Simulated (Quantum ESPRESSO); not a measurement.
# How the plane-wave cutoff moves the magnetism of Mn3Si, part 2 of 2

Wanted: the cheapest choice of the plane-wave cutoff that holds the magnetic results of Mn3Si.

Quantum ESPRESSO 7.5; PBE; plane waves with GBRV 1.5 PBE potentials, no spin-orbit coupling (settings of the first rung).

So far, largest spin moment in the atom's sphere (μB): step 2 (rung 1, start ferro +++) 2.71; step 3 (rung 1, start ferri +--) 2.71; step 4 (rung 2, start ferro +++) 2.60; step 5 (rung 2, start ferri +--) 2.60; step 6 (rung 3, start ferro +++) 2.61.

## 7. Rung 3, start ferri +--

File pw.in:

```
&CONTROL
  calculation = 'scf'
  prefix = 'pwscf'
  outdir = './tmp'
  pseudo_dir = './pseudo'
  disk_io = 'nowf'
/
&SYSTEM
  ibrav = 0
  celldm(1) = 8
  nat = 4
  ntyp = 3
  ecutwfc = 32
  ecutrho = 224
  nbnd = 35
  occupations = 'smearing'
  smearing = 'fd'
  degauss = 0.00734986
  nspin = 2
  starting_magnetization(1) = 0.2333
  starting_magnetization(2) = -0.2333
  starting_magnetization(3) = 0
/
&ELECTRONS
  conv_thr = 8d-09
  electron_maxstep = 150
  mixing_beta = 0.3
/
ATOMIC_SPECIES
Mn1    54.9380 mn_pbe_v1.5.uspp.F.UPF
Mn2    54.9380 mn_pbe_v1.5.uspp.F.UPF
Si     28.0850 si_pbe_v1.uspp.F.UPF
CELL_PARAMETERS alat
   0.0000000000000    0.6758133053193    0.6758133053193
   0.6758133053193    0.0000000000000    0.6758133053193
   0.6758133053193    0.6758133053193    0.0000000000000
ATOMIC_POSITIONS crystal
Mn1     0.5000000000    0.5000000000    0.5000000000
Mn2     0.2500000000    0.2500000000    0.2500000000
Mn2     0.7500000000    0.7500000000    0.7500000000
Si      0.0000000000    0.0000000000    0.0000000000
K_POINTS automatic
8 8 8 0 0 0
```

Command:

```sh
$ OMP_NUM_THREADS=1 mpirun -n 2 pw.x -nk 2 -in pw.in > pw.out
```

What it wrote:

```text
     [... lines left out ...]
Program PWSCF v.7.5 starts
     [... lines left out ...]
     number of atoms/cell      =            4
     [... lines left out ...]
     number of electrons       =        49.00
     number of Kohn-Sham states=           35
     kinetic-energy cutoff     =      32.0000  Ry
     charge density cutoff     =     224.0000  Ry
     scf convergence threshold =      8.0E-09
     [... lines left out ...]
     48 Sym. Ops., with inversion, found
     [... lines left out ...]
     number of k points=    29  Fermi-Dirac smearing, width (Ry)=  0.0073
     [... lines left out ...]
     iteration # 17     ecut=    32.00 Ry     beta= 0.30
     [... lines left out ...]
     Magnetic moment per site  (integrated on atomic sphere of radius R)
     atom   1 (R=0.241)  charge= 13.3170  magn=  2.6142
     atom   2 (R=0.241)  charge= 13.3897  magn= -0.8376
     atom   3 (R=0.241)  charge= 13.3897  magn= -0.8376
     atom   4 (R=0.241)  charge=  2.1385  magn=  0.0436
     [... lines left out ...]
     the Fermi energy is    17.1574 ev
!    total energy              =    -643.29072403 Ry
     estimated scf accuracy    <          4.8E-10 Ry
     smearing contrib. (-TS)   =      -0.00703235 Ry
     [... lines left out ...]
     total magnetization       =     1.03 Bohr mag/cell
     absolute magnetization    =     4.60 Bohr mag/cell
     convergence has been achieved in  17 iterations
```

Elapsed: 68 s, on 2 MPI ranks of Arm Neoverse N1, shared host; peak memory 0.21 GiB; 2.2 min of CPU time.

Numbers from this step:

| Property | Result |
| --- | --- |
| magnetization | 1.025 μB |
| final state | ferrimagnetic |
| largest moment | 2.614 μB |

## 8. Rung 4, start ferro +++

File pw.in:

```
&CONTROL
  calculation = 'scf'
  prefix = 'pwscf'
  outdir = './tmp'
  pseudo_dir = './pseudo'
  disk_io = 'nowf'
/
&SYSTEM
  ibrav = 0
  celldm(1) = 8
  nat = 4
  ntyp = 2
  ecutwfc = 40
  ecutrho = 280
  nbnd = 39
  occupations = 'smearing'
  smearing = 'fd'
  degauss = 0.00734986
  nspin = 2
  starting_magnetization(1) = 0.2333
  starting_magnetization(2) = 0
/
&ELECTRONS
  conv_thr = 8d-09
  electron_maxstep = 150
  mixing_beta = 0.3
/
ATOMIC_SPECIES
Mn     54.9380 mn_pbe_v1.5.uspp.F.UPF
Si     28.0850 si_pbe_v1.uspp.F.UPF
CELL_PARAMETERS alat
   0.0000000000000    0.6758133053193    0.6758133053193
   0.6758133053193    0.0000000000000    0.6758133053193
   0.6758133053193    0.6758133053193    0.0000000000000
ATOMIC_POSITIONS crystal
Mn      0.5000000000    0.5000000000    0.5000000000
Mn      0.2500000000    0.2500000000    0.2500000000
Mn      0.7500000000    0.7500000000    0.7500000000
Si      0.0000000000    0.0000000000    0.0000000000
K_POINTS automatic
8 8 8 0 0 0
```

What it wrote:

```text
     [... lines left out ...]
Program PWSCF v.7.5 starts
     [... lines left out ...]
     number of atoms/cell      =            4
     [... lines left out ...]
     number of electrons       =        49.00
     number of Kohn-Sham states=           39
     kinetic-energy cutoff     =      40.0000  Ry
     charge density cutoff     =     280.0000  Ry
     scf convergence threshold =      8.0E-09
     [... lines left out ...]
     48 Sym. Ops., with inversion, found
     [... lines left out ...]
     number of k points=    29  Fermi-Dirac smearing, width (Ry)=  0.0073
     [... lines left out ...]
     iteration # 43     ecut=    40.00 Ry     beta= 0.30
     [... lines left out ...]
     Magnetic moment per site  (integrated on atomic sphere of radius R)
     atom   1 (R=0.241)  charge= 13.3166  magn=  2.6055
     atom   2 (R=0.241)  charge= 13.3895  magn= -0.8324
     atom   3 (R=0.241)  charge= 13.3895  magn= -0.8324
     atom   4 (R=0.241)  charge=  2.1379  magn=  0.0433
     [... lines left out ...]
     the Fermi energy is    17.1621 ev
!    total energy              =    -643.31444445 Ry
     estimated scf accuracy    <          4.2E-09 Ry
     smearing contrib. (-TS)   =      -0.00705071 Ry
     [... lines left out ...]
     total magnetization       =     1.03 Bohr mag/cell
     absolute magnetization    =     4.58 Bohr mag/cell
     convergence has been achieved in  43 iterations
```

It took 3 min on 2 MPI ranks; peak memory 0.25 GiB.

Read from the output:

```
magnetization  : 1.027 μB
final state    : ferrimagnetic
largest moment : 2.606 μB
```

The typed signs were not kept.

## 9. Rung 4, start ferri +--

File pw.in:

```
&CONTROL
  calculation = 'scf'
  prefix = 'pwscf'
  outdir = './tmp'
  pseudo_dir = './pseudo'
  disk_io = 'nowf'
/
&SYSTEM
  ibrav = 0
  celldm(1) = 8
  nat = 4
  ntyp = 3
  ecutwfc = 40
  ecutrho = 280
  nbnd = 35
  occupations = 'smearing'
  smearing = 'fd'
  degauss = 0.00734986
  nspin = 2
  starting_magnetization(1) = 0.2333
  starting_magnetization(2) = -0.2333
  starting_magnetization(3) = 0
/
&ELECTRONS
  conv_thr = 8d-09
  electron_maxstep = 150
  mixing_beta = 0.3
/
ATOMIC_SPECIES
Mn1    54.9380 mn_pbe_v1.5.uspp.F.UPF
Mn2    54.9380 mn_pbe_v1.5.uspp.F.UPF
Si     28.0850 si_pbe_v1.uspp.F.UPF
CELL_PARAMETERS alat
   0.0000000000000    0.6758133053193    0.6758133053193
   0.6758133053193    0.0000000000000    0.6758133053193
   0.6758133053193    0.6758133053193    0.0000000000000
ATOMIC_POSITIONS crystal
Mn1     0.5000000000    0.5000000000    0.5000000000
Mn2     0.2500000000    0.2500000000    0.2500000000
Mn2     0.7500000000    0.7500000000    0.7500000000
Si      0.0000000000    0.0000000000    0.0000000000
K_POINTS automatic
8 8 8 0 0 0
```

What it wrote:

```text
     [... lines left out ...]
Program PWSCF v.7.5 starts
     [... lines left out ...]
     number of atoms/cell      =            4
     [... lines left out ...]
     number of electrons       =        49.00
     number of Kohn-Sham states=           35
     kinetic-energy cutoff     =      40.0000  Ry
     charge density cutoff     =     280.0000  Ry
     scf convergence threshold =      8.0E-09
     [... lines left out ...]
     48 Sym. Ops., with inversion, found
     [... lines left out ...]
     number of k points=    29  Fermi-Dirac smearing, width (Ry)=  0.0073
     [... lines left out ...]
     iteration # 18     ecut=    40.00 Ry     beta= 0.30
     [... lines left out ...]
     Magnetic moment per site  (integrated on atomic sphere of radius R)
     atom   1 (R=0.241)  charge= 13.3166  magn=  2.6053
     atom   2 (R=0.241)  charge= 13.3895  magn= -0.8324
     atom   3 (R=0.241)  charge= 13.3895  magn= -0.8324
     atom   4 (R=0.241)  charge=  2.1379  magn=  0.0434
     [... lines left out ...]
     the Fermi energy is    17.1621 ev
!    total energy              =    -643.31444445 Ry
     estimated scf accuracy    <          1.7E-09 Ry
     smearing contrib. (-TS)   =      -0.00705126 Ry
     [... lines left out ...]
     total magnetization       =     1.03 Bohr mag/cell
     absolute magnetization    =     4.58 Bohr mag/cell
     convergence has been achieved in  18 iterations
```

Wall time 81 s (2 MPI ranks); peak memory 0.25 GiB; 2.4 min of CPU time.

Numbers from this step:

```
magnetization  : 1.027 μB
final state    : ferrimagnetic
largest moment : 2.605 μB
```

## 10. Rung 5, start ferro +++

File pw.in:

```
&CONTROL
  calculation = 'scf'
  prefix = 'pwscf'
  outdir = './tmp'
  pseudo_dir = './pseudo'
  disk_io = 'nowf'
/
&SYSTEM
  ibrav = 0
  celldm(1) = 8
  nat = 4
  ntyp = 2
  ecutwfc = 56
  ecutrho = 392
  nbnd = 39
  occupations = 'smearing'
  smearing = 'fd'
  degauss = 0.00734986
  nspin = 2
  starting_magnetization(1) = 0.2333
  starting_magnetization(2) = 0
/
&ELECTRONS
  conv_thr = 8d-09
  electron_maxstep = 150
  mixing_beta = 0.3
/
ATOMIC_SPECIES
Mn     54.9380 mn_pbe_v1.5.uspp.F.UPF
Si     28.0850 si_pbe_v1.uspp.F.UPF
CELL_PARAMETERS alat
   0.0000000000000    0.6758133053193    0.6758133053193
   0.6758133053193    0.0000000000000    0.6758133053193
   0.6758133053193    0.6758133053193    0.0000000000000
ATOMIC_POSITIONS crystal
Mn      0.5000000000    0.5000000000    0.5000000000
Mn      0.2500000000    0.2500000000    0.2500000000
Mn      0.7500000000    0.7500000000    0.7500000000
Si      0.0000000000    0.0000000000    0.0000000000
K_POINTS automatic
8 8 8 0 0 0
```

What it wrote:

```text
     [... lines left out ...]
Program PWSCF v.7.5 starts
     [... lines left out ...]
     number of atoms/cell      =            4
     [... lines left out ...]
     number of electrons       =        49.00
     number of Kohn-Sham states=           39
     kinetic-energy cutoff     =      56.0000  Ry
     charge density cutoff     =     392.0000  Ry
     scf convergence threshold =      8.0E-09
     [... lines left out ...]
     48 Sym. Ops., with inversion, found
     [... lines left out ...]
     number of k points=    29  Fermi-Dirac smearing, width (Ry)=  0.0073
     [... lines left out ...]
     iteration # 70     ecut=    56.00 Ry     beta= 0.30
     [... lines left out ...]
     Magnetic moment per site  (integrated on atomic sphere of radius R)
     atom   1 (R=0.241)  charge= 13.3172  magn=  2.6062
     atom   2 (R=0.241)  charge= 13.3895  magn= -0.8330
     atom   3 (R=0.241)  charge= 13.3895  magn= -0.8330
     atom   4 (R=0.241)  charge=  2.1381  magn=  0.0434
     [... lines left out ...]
     the Fermi energy is    17.1610 ev
!    total energy              =    -643.31603119 Ry
     estimated scf accuracy    <          6.6E-09 Ry
     smearing contrib. (-TS)   =      -0.00703993 Ry
     [... lines left out ...]
     total magnetization       =     1.03 Bohr mag/cell
     absolute magnetization    =     4.58 Bohr mag/cell
     convergence has been achieved in  70 iterations
```

It took 11 min on 2 MPI ranks; peak memory 0.35 GiB.

Read from the output:

* magnetization: 1.026 μB
* final state: ferrimagnetic
* largest moment: 2.606 μB

The typed signs were not kept.

## 11. Rung 5, start ferri +--

File pw.in:

```
&CONTROL
  calculation = 'scf'
  prefix = 'pwscf'
  outdir = './tmp'
  pseudo_dir = './pseudo'
  disk_io = 'nowf'
/
&SYSTEM
  ibrav = 0
  celldm(1) = 8
  nat = 4
  ntyp = 3
  ecutwfc = 56
  ecutrho = 392
  nbnd = 35
  occupations = 'smearing'
  smearing = 'fd'
  degauss = 0.00734986
  nspin = 2
  starting_magnetization(1) = 0.2333
  starting_magnetization(2) = -0.2333
  starting_magnetization(3) = 0
/
&ELECTRONS
  conv_thr = 8d-09
  electron_maxstep = 150
  mixing_beta = 0.3
/
ATOMIC_SPECIES
Mn1    54.9380 mn_pbe_v1.5.uspp.F.UPF
Mn2    54.9380 mn_pbe_v1.5.uspp.F.UPF
Si     28.0850 si_pbe_v1.uspp.F.UPF
CELL_PARAMETERS alat
   0.0000000000000    0.6758133053193    0.6758133053193
   0.6758133053193    0.0000000000000    0.6758133053193
   0.6758133053193    0.6758133053193    0.0000000000000
ATOMIC_POSITIONS crystal
Mn1     0.5000000000    0.5000000000    0.5000000000
Mn2     0.2500000000    0.2500000000    0.2500000000
Mn2     0.7500000000    0.7500000000    0.7500000000
Si      0.0000000000    0.0000000000    0.0000000000
K_POINTS automatic
8 8 8 0 0 0
```

What it wrote:

```text
     [... lines left out ...]
Program PWSCF v.7.5 starts
     [... lines left out ...]
     number of atoms/cell      =            4
     [... lines left out ...]
     number of electrons       =        49.00
     number of Kohn-Sham states=           35
     kinetic-energy cutoff     =      56.0000  Ry
     charge density cutoff     =     392.0000  Ry
     scf convergence threshold =      8.0E-09
     [... lines left out ...]
     48 Sym. Ops., with inversion, found
     [... lines left out ...]
     number of k points=    29  Fermi-Dirac smearing, width (Ry)=  0.0073
     [... lines left out ...]
     iteration # 18     ecut=    56.00 Ry     beta= 0.30
     [... lines left out ...]
     Magnetic moment per site  (integrated on atomic sphere of radius R)
     atom   1 (R=0.241)  charge= 13.3172  magn=  2.6058
     atom   2 (R=0.241)  charge= 13.3895  magn= -0.8327
     atom   3 (R=0.241)  charge= 13.3895  magn= -0.8327
     atom   4 (R=0.241)  charge=  2.1381  magn=  0.0434
     [... lines left out ...]
     the Fermi energy is    17.1608 ev
!    total energy              =    -643.31603119 Ry
     estimated scf accuracy    <          8.8E-10 Ry
     smearing contrib. (-TS)   =      -0.00704285 Ry
     [... lines left out ...]
     total magnetization       =     1.03 Bohr mag/cell
     absolute magnetization    =     4.58 Bohr mag/cell
     convergence has been achieved in  18 iterations
```

The job ended after 2.6 min (2 MPI ranks; peak memory 0.35 GiB).

Numbers from this step:

```
magnetization  : 1.026 μB
final state    : ferrimagnetic
largest moment : 2.606 μB
```

## 12. Side by side

Ferrimagnetic means that a moment over 0.15 μB on a transition or rare-earth metal, induced ones included, opposes the net moment. Ladder, by row:

```csv
rung,cutoff (eV),state from the first start,state from the second start,second less first (meV a seeded atom),"moment, first (μB)","moment, second (μB)",CPU time (s)
1,245,ferrimagnetic,ferrimagnetic,0,2.708,2.709,402.6
2,327,ferrimagnetic,ferrimagnetic,0,2.597,2.597,517.2
3,435,ferrimagnetic,ferrimagnetic,0,2.614,2.614,384.8
4,544,ferrimagnetic,ferrimagnetic,0,2.606,2.605,474.9
5,762,ferrimagnetic,ferrimagnetic,0,2.606,2.606,1631
```

## 13. Results

| Property | Result |
| --- | --- |
| range of the largest moment, first start | 2.60 to 2.71 μB; second start 2.60 to 2.71 μB |
| range of CPU time | 6.4 min to 27 min |

What this shows: The two starts end within 0.5 meV of each other at every rung, so their difference tests nothing. The largest moment of the first start lies between 2.60 and 2.71 μB. Energies are free energies at an electronic temperature of 1160 K, which lowers moments and differences where the moments are itinerant.

[Logs and program files are shortened in this print: banners, set-up blocks, solver, clock and traceback lines can be left out without a mark of their own.]

[Logs are printed without paths, hosts, clocks, repeated set-up lines and the standing remarks that a program may print on its own settings, such as how far it seeks lower states.]

[Hosts, paths, dates, database ids (printed as entryN), source tags and the programs' standing remarks are cut or masked in the printed files.]

[Where a cell is said to come from a database of computed structures, the database is the Materials Project.]
